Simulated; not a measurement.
# H_i (bond centre, by O) in BaTiO3 (R3m), charge 0, part 2 of 2

Wanted: the geometry of H_i (bond centre, by O) at charge 0 in BaTiO3 (R3m), and the states that it brings. We take a cell of 40 host atoms with 1 H put in.

Plane-wave PAW DFT, LDA; relaxation and single points of a defect supercell.

So far: Set-up; Geometry, LDA.

### Step 3. Single point

Level of this step: plane-wave PAW DFT, LDA; single point of a neutral defect supercell on the structure relaxed with LDA; PAW set soft_1.

This run also reports how far each state near the gap is spread, and the spin density at the nuclei.

q0_M1.point/input.yaml

```yaml
crystal:
  checkpoint: "../q0_M1.relax.run"
  host: checkpoint
basis:
  ecutwfc: 420
  xc_grid: 2
hamiltonian:
  xc: lda
  pseudopotentials: { kind: paw, paw: { folder: soft_1 }, xc_functional: pbe }
kpoints:
  mp_grid: { grid: [1, 1, 1], shift: [0.25, 0.25, 0.25] }
magnetization:
  spin_polarized: true
  initial_magnetization: 1
  spin_locking: { lock_magnetization: hard }
scf:
  occupations: { method: fixed }
  max_iter: 100
output:
  forces: true
  eigenvalues: true
  charged_corrections:
    epsilon: [6.34, 6.34, 6.04]
    static_epsilon: [86.5, 86.5, 48.1]
    defect_position: [0.750572, 0.750572, 0.373264]
  eigenstates: { localisation: true }
  populations: true
  efg: {}
checkpoint:
  write: "../q0_M1.point.run"
  compress: false
  write_wavefunctions: false
  write_every: 100000
```

Started as:

```sh
$ dft run input.yaml --threads 4 --pin off --max-ram 15073MiB --backend cpu --events-out ev --progress --plain --runs-dir out
```

Numbers of over 12 decimals in the logs are rounded to 6 here.

Log:

```text
[...]
crystal.checkpoint: the structure is that of <dir>, a `relax` run, at its step 18: its result, under lda at a charge of 0 e; 41 atoms read, 0 with a starting moment; no density is read with it (checkpoint.read); crystal.structure_sha256 for this input is
Ba: output.efg is read without spin–orbit coupling, which moves field gradients at and beside such atoms by some per cent and up to a factor of two; PAW files take it under magnetization.noncollinear and magnetization.spin_orbit
[...]
Crystal: 41 atoms, lattice volume = 491.293 Å³
Basis set: ecut = 420 eV, 9651 PW (Γ), exchange–correlation on 108×108×108 points (8 copies of the dense FFT grid, shifted against one another)
Bands: 202, of which v1, the nominal top of the filled ones, is band 161 counted from 1 (160 counted from 0)
Symmetry: 1 space group operations
[...]
k-points: 1
[...]
Starting moments: Σ|m| = 1 μB on 41 of 41 sites
[...]
SCF iter   1: F=—  HF=-79255.447880 eV  |F-HF|=—  |Δ(HF+E_count)|=         —  Δρ=2.78e-2 (↑2.78e-2 ↓2.77e-2)  dr2=1.73e1  dr2_m=8.71e-2  M=1.000 μB ∫|m|=1.023 μB  β_m=0.30  ethr=3.10e-3  ⟨swp⟩=5.0  Hψ=1276  notcnv=0  defer=74
[...]
SCF iter  15: F=-79251.611592 eV  HF=-79251.611592 eV  |F-HF|=1.88e-8  |Δ(HF+E_count)|=   4.83e-9  Δρ=1.11e-6 (↑1.11e-6 ↓1.00e-6)  dr2=2.24e-8  dr2_m=2.57e-10  M=1.000 μB ∫|m|=1.158 μB  ethr=2.52e-11  ⟨swp⟩=3.0  Hψ=970  notcnv=0
SCF 1 converged in 15 iterations: F = -79251.611592 eV  dr2 = 2.24e-8
[...]
SCF converged after 15 iterations
[...]
Magnetization: 1.0000 μB (161.0000 up, 160.0000 down)
Absolute magnetization: 1.1586 μB (∫|ρ↑−ρ↓|, with the PAW one-centre terms)
[...]
Per-site moments (μB) at R_I (Å): [(0.00150704, 1.132717), (0.046586, 0.785255), (-0.00368087, 0.789567), [... 38 left out ...]
Free energy (F): -79251.611592 eV
[...]
Internal energy: -79251.611592 eV  (E = F + TS)
E sigma→0 (E₀):  -79251.611592 eV
Fermi energy:    13.055924 (↑ 13.055924, ↓ 10.368341) eV
[...]
--- Forces (eV/Å), atoms counted from 1 ---
  atom   1  Ba    -0.00068745     0.00258110    -0.00068432
  atom   2  Ti     0.00200533    -0.00087392    -0.00067647
  [... 12 atoms left out ...]
  atom  15  O      0.00065343     0.00120521    -0.00219011
  [... 7 atoms left out ...]
  atom  23  O      0.00105763    -0.00118607     0.00057957
  [... 2 atoms left out ...]
  atom  26  Ba    -0.00273773    -0.00200292     0.00238666
  [... 5 atoms left out ...]
  atom  32  Ti     0.00496431    -0.00253246     0.00501134
  atom  33  O      0.00174887    -0.00140241     0.00021832
  atom  34  O     -0.00471820     0.00566161    -0.00074851
  atom  35  O     -0.00251291     0.00146739    -0.00353055
  atom  36  Ba     0.00161370    -0.00052452     0.00106838
  atom  37  Ti     0.00176847    -0.00164290    -0.00041324
  [... 3 atoms left out ...]
  atom  41  H      0.00027963    -0.00016110    -0.00318700
  max |Σ_I F_I| component: 1.80e-5 eV/Å
--- PAW observables at the nuclei: V_zz in 10²¹ V/m², potentials from the cell's mean, atoms counted from 1 ---
  [... 28 lines on atoms farther from the defect left out ...]
  atom  15  O  V_zz =    +1.474206   η = 0.5653   by run symmetry: allowed
            electrostatic potential = -628.338231 V   contact ρ = 2128.854800 e/Å³   contact ρ_s (e/Å³): all electrons -0.036225, valence -0.047899
  [... 14 lines on atoms farther from the defect left out ...]
  atom  23  O  V_zz =    +1.770499   η = 0.3725   by run symmetry: allowed
[...]
atom  26  Ba V_zz =    -2.286022   η = 0.4302   by run symmetry: allowed
[...]
atom  32  Ti V_zz =    +1.966952   η = 0.9454   by run symmetry: allowed
[...]
atom  33  O  V_zz =    +1.476900   η = 0.6294   by run symmetry: allowed
[...]
atom  34  O  V_zz =    +9.998172   η = 0.4637   by run symmetry: allowed
[...]
atom  35  O  V_zz =    +2.453538   η = 0.7899   by run symmetry: allowed
[...]
atom  36  Ba V_zz =    +3.201365   η = 0.3799   by run symmetry: allowed
[...]
atom  37  Ti V_zz =    -1.980386   η = 0.1248   by run symmetry: allowed
[...]
atom  41  H  V_zz =    +2.911062   η = 0.0117   by run symmetry: allowed
[...]
--- Band table (eV) ---
[...]
--- Löwdin populations: 41 sites ---
  site symbol       q [e]    m [muB]
     0     Ba      8.2099     0.0004
     1     Ti     10.8493     0.0739
  [... 12 atoms left out ...]
    14      O      6.8478    -0.0075
  [... 7 atoms left out ...]
    22      O      6.8668    -0.0044
  [... 2 atoms left out ...]
    25     Ba      8.2130     0.0006
  [... 5 atoms left out ...]
    31     Ti     10.8768     0.1854
    32      O      6.8617    -0.0055
    33      O      6.8035     0.0008
    34      O      6.8906     0.0013
    35     Ba      8.2127     0.0006
    36     Ti     10.8603     0.2131
  [... 3 atoms left out ...]
    40      H      0.7169     0.0048
  spilling = 0.009361 (of n_electrons = 321.000000)
```

Wall time 26 s (4 threads of Arm Neoverse V1, shared host); peak memory 1.3 GiB; 99 s of CPU time.

States next to the filling edge at the first k-point, on the run's own zero (eigenstates.tsv). The participation number counts the atoms that a state is spread over, of 41; bands count from 0.

| spin | band | energy (eV) | occupation | participation | largest share on | share |
| --- | --- | --- | --- | --- | --- | --- |
| down | 154 | 10.143 | 1.00 | 18.3 | O14 | 0.10 |
| down | 155 | 10.161 | 1.00 | 18.2 | O29 | 0.14 |
| down | 156 | 10.270 | 1.00 | 16.6 | O4 | 0.09 |
| down | 157 | 10.297 | 1.00 | 21.5 | O19 | 0.08 |
| down | 158 | 10.354 | 1.00 | 17.9 | O3 | 0.09 |
| down | 159 | 10.368 | 1.00 | 16.8 | O20 | 0.09 |
| down | 160 | 13.200 | 0.00 | 14.2 | Ti7 | 0.12 |
| down | 161 | 13.218 | 0.00 | 11.4 | Ti7 | 0.14 |
| down | 162 | 13.250 | 0.00 | 14.6 | Ti27 | 0.10 |
| down | 163 | 13.313 | 0.00 | 13.6 | Ti2 | 0.10 |
| down | 164 | 13.338 | 0.00 | 13.2 | Ti17 | 0.11 |
| up | 155 | 10.161 | 1.00 | 16.5 | O29 | 0.15 |
| up | 156 | 10.268 | 1.00 | 16.2 | O4 | 0.09 |
| up | 157 | 10.300 | 1.00 | 21.4 | O19 | 0.08 |
| up | 158 | 10.357 | 1.00 | 17.8 | O3 | 0.09 |
| up | 159 | 10.372 | 1.00 | 16.8 | O20 | 0.09 |
| up | 160 | 13.056 | 1.00 | 11.5 | Ti37 | 0.15 |
| up | 161 | 13.142 | 0.00 | 14.2 | Ti37 | 0.11 |
| up | 162 | 13.192 | 0.00 | 14.0 | Ti22 | 0.11 |
| up | 163 | 13.197 | 0.00 | 11.8 | Ti7 | 0.14 |
| up | 164 | 13.249 | 0.00 | 13.4 | Ti2 | 0.12 |
| up | 165 | 13.289 | 0.00 | 13.6 | Ti7 | 0.11 |

Under LDA at one point at (¼, ¼, ¼), the highest filled state is spin up, spread over 12 of 41 atoms, and the lowest empty one, 0.09 eV above it, is spin up, spread over 14 of 41 atoms.

Löwdin populations of the atoms near the centre, and their excess over far atoms of the same element, which can also hold differences between inequivalent host sites (the log counts sites from 0):

| atom | distance from the centre (Å) | electrons | excess |
| --- | --- | --- | --- |
| O34 | 0.94 | 6.803 | -0.074 |
| H41 | 1.09 | 0.717 | - |
| Ti32 | 1.17 | 10.877 | 0.028 |
| O35 | 2.06 | 6.891 | 0.013 |
| O33 | 2.18 | 6.862 | -0.016 |
| O15 | 2.28 | 6.848 | -0.030 |
| O23 | 2.28 | 6.867 | -0.011 |
| Ba26 | 2.98 | 8.213 | 0.004 |

The largest moments in the atoms' spheres: Ti37 0.13, Ti12 0.12, Ti32 0.11, Ti17 0.11, Ti2 0.05, Ti22 0.04 μB.

Contact couplings A = (2/3) μ0 ge μB gN μN ρs / (2S h), for each element's most abundant magnetic isotope:

| atom | isotope | distance from the centre (Å) | contact spin density (e/Å³) | A (MHz) |
| --- | --- | --- | --- | --- |
| H41 | 1H | 1.09 | 0.0101 | 6.7 |
| Ti37 | 47Ti | 3.00 | -0.156 | 5.8 |
| Ti32 | 47Ti | 1.17 | -0.131 | 4.9 |
| Ti12 | 47Ti | 3.98 | -0.125 | 4.7 |
| Ti17 | 47Ti | 4.88 | -0.122 | 4.6 |
| O39 | 17O | 3.00 | -0.0452 | 4.1 |
| O15 | 17O | 2.28 | -0.0362 | 3.3 |
| O34 | 17O | 0.94 | 0.0332 | -3.0 |
| O40 | 17O | 3.47 | -0.0275 | 2.5 |
| O19 | 17O | 4.87 | -0.0273 | 2.5 |

### Step 4. A series in k-mesh

q0_M1.s0/input.yaml

```yaml
crystal:
  checkpoint: "../q0_M1.relax.run"
  host: checkpoint
basis:
  ecutwfc: 420
  xc_grid: 2
hamiltonian:
  xc: lda
  pseudopotentials: { kind: paw, paw: { folder: soft_1 }, xc_functional: pbe }
kpoints:
  mp_grid: { grid: [1, 1, 1] }
magnetization:
  spin_polarized: true
  initial_magnetization: 1
  spin_locking: { lock_magnetization: hard }
scf:
  occupations: { method: fermi_dirac, width: 0.01 }
  max_iter: 100
output:
  forces: true
  eigenvalues: true
  charged_corrections:
    epsilon: [6.34, 6.34, 6.04]
    static_epsilon: [86.5, 86.5, 48.1]
    defect_position: [0.750572, 0.750572, 0.373264]
checkpoint:
  write: "../q0_M1.s0.run"
  compress: false
  write_wavefunctions: false
  write_every: 100000
```

Single points on the same structure, on Arm Neoverse V1, shared host:

| setting | threads | energy less the last (eV) | largest force (eV/Å) | SCF cycles | time | peak memory (GiB) |
| --- | --- | --- | --- | --- | --- | --- |
| 1x1x1 Gamma | 4 | 5.3582 | 1.718 | 14 | 13 s | 0.87 |
| 1x1x1 zone corner | 4 | -1.5778 | 0.818 | 16 | 16 s | 1.2 |
| 2x2x2 Gamma | 4 | -0.0506 | 0.151 | 13 | 79 s | 2.9 |
| 2x2x2 shifted | 4 | 0.1666 | 0.076 | 17 | 1.8 min | 2.3 |
| 3x3x3 Gamma | 4 | 0.0000 | 0.140 | 16 | 5.7 min | 3.3 |

### Step 5. Results

- charge: 0
- total moment: 1.00 μB, locked in the input
- energy gained in the first finished relaxation of this state as set up: 10.76 eV, from the start as set up
- largest displacement from the places given at the start: 1.09 Å
- neighbours of H41: O 1.00, O 1.74, Ti 2.04, Ba 2.37, Ba 2.38, O 2.52 Å
- highest filled state at the first k-point: spin up, spread over 12 of 41 atoms
- lowest empty state at the first k-point: 0.09 eV above it, spin up, spread over 14 of 41 atoms
- largest moment in an atom's sphere: 0.13 μB on Ti37

What this shows: At charge 0 the cell relaxes by 10.76 eV from its start (a figure that depends in part on that start) in its first finished relaxation; after the last one (LDA) atoms stand up to 1.09 Å from the places given at the start; at the first k-point the highest filled state is spread over 12 of 41 atoms and the lowest empty one lies 0.09 eV above it. The energy fell by 10.761 eV from the randomly displaced start; against the sites as typed, H41 ends farthest off, by 1.09 Å, once the mean shift is taken out. H41 ends 1.09 Å from where it was put, so the defect's name tells the start alone. Under LDA the spin or a carrier reads as spread out; as far as it is, those hyperfine couplings shrink as the cell grows and aren't those of a centre alone. Limits: one k-point off the zone centre stands for the whole zone; the images are only 7.9 Å apart; the static dielectric constant is over ten times the electronic one, which points to a soft mode and may be far too large; LDA makes the gap too small and tends to spread out bound carriers; spin–orbit coupling, which can matter with heavy atoms, is left out.

[Logs are printed without paths, hosts, clocks, repeated set-up lines and the standing remarks that a program may print on its own settings, such as how far it seeks lower states.]

[Hosts, paths, dates, database ids (printed as entryN), source tags and the programs' standing remarks are cut or masked in the printed files.]

[A defect's name tells the site on which it was built; relaxed atoms can leave that site.]

[For some hosts the program warned that the k-mesh of the response run may be too coarse for force constants and the static dielectric constant; such warnings are not shown here.]
